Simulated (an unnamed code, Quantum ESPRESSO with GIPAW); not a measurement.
# A reference line for 89Y shifts with PBEsol

The shieldings are calculated: GIPAW with PBEsol, plane-wave PAW files from pslibrary 1.0.0 recipes, without spin-orbit coupling and without the macroscopic shape term, which differs by a few ppm between crystals (Quantum ESPRESSO with GIPAW, a patched development version). 

Measured isotropic shifts (zero at aqueous Y3+) beside calculated shieldings:

```csv
crystal,space group,site,geometry,measured δ (ppm),σ_iso (ppm),source
YF3,Pnma,YF9,atoms relaxed,-107,2698.2,"Dabachi et al., Dalton Trans. (2018) (2018)"
K3YF6,P2_1/c,YF6,atoms relaxed,86.9,2480.1,"Dabachi et al., Dalton Trans. (2018) (2018)"
YOF,R-3m,YF4O4,atoms and cell relaxed,125.6,2476.9,Recent progress in solid-state NMR of spin-½ low-γ nuclei applied to inorganic materials (2023) (2023)
Y(OH)3,P6_3/m,YO9,atoms relaxed,65,2489.2,PMC10388355 (2023)
```

Q: Fit σ_iso against δ and judge the accuracy.

Least squares over all points gives σ = 2580.0 − 1.030 δ. Shifts read back from the line scatter by 18 ppm r.m.s. over a range of 233 ppm. The misses (ppm): YF3 -7.7, K3YF6 +10.1, YOF -25.5, Y(OH)3 +23.1. The slope has a standard error of 0.1, so it can't be told from one, the value for an exact theory.

Measured cost of this study's runs, whether or not they are used above (PBEsol), on shared hosts:

| program | run | formula | atoms | k-mesh | cutoff | hardware | wall time |
| --- | --- | --- | --- | --- | --- | --- | --- |
| unnamed code | SCF and fields at the nuclei | YOF | 6 | 5×5×5 | 420 eV | 4 threads of Arm Neoverse N1 | 2 s |
| unnamed code | SCF and fields at the nuclei | K3YF6 | 20 | 4×3×2 | 420 eV | 8 threads of Arm Neoverse V2 | 2.7 s |
| unnamed code | SCF and fields at the nuclei | YF3 | 16 | 3×3×4 | 420 eV | 8 threads of Arm Neoverse V2 | 2.1 s |

Each time is that of one step. Some steps read the files of earlier runs, which need not all be listed here.

[Logs are printed without paths, hosts, clocks, repeated set-up lines and the standing remarks that a program may print on its own settings, such as how far it seeks lower states.]

[Hosts, paths, dates, database ids (printed as entryN), source tags and the programs' standing remarks are cut or masked in the printed files.]

[This study's Quantum ESPRESSO runs used a patched development version (8.0dev).]
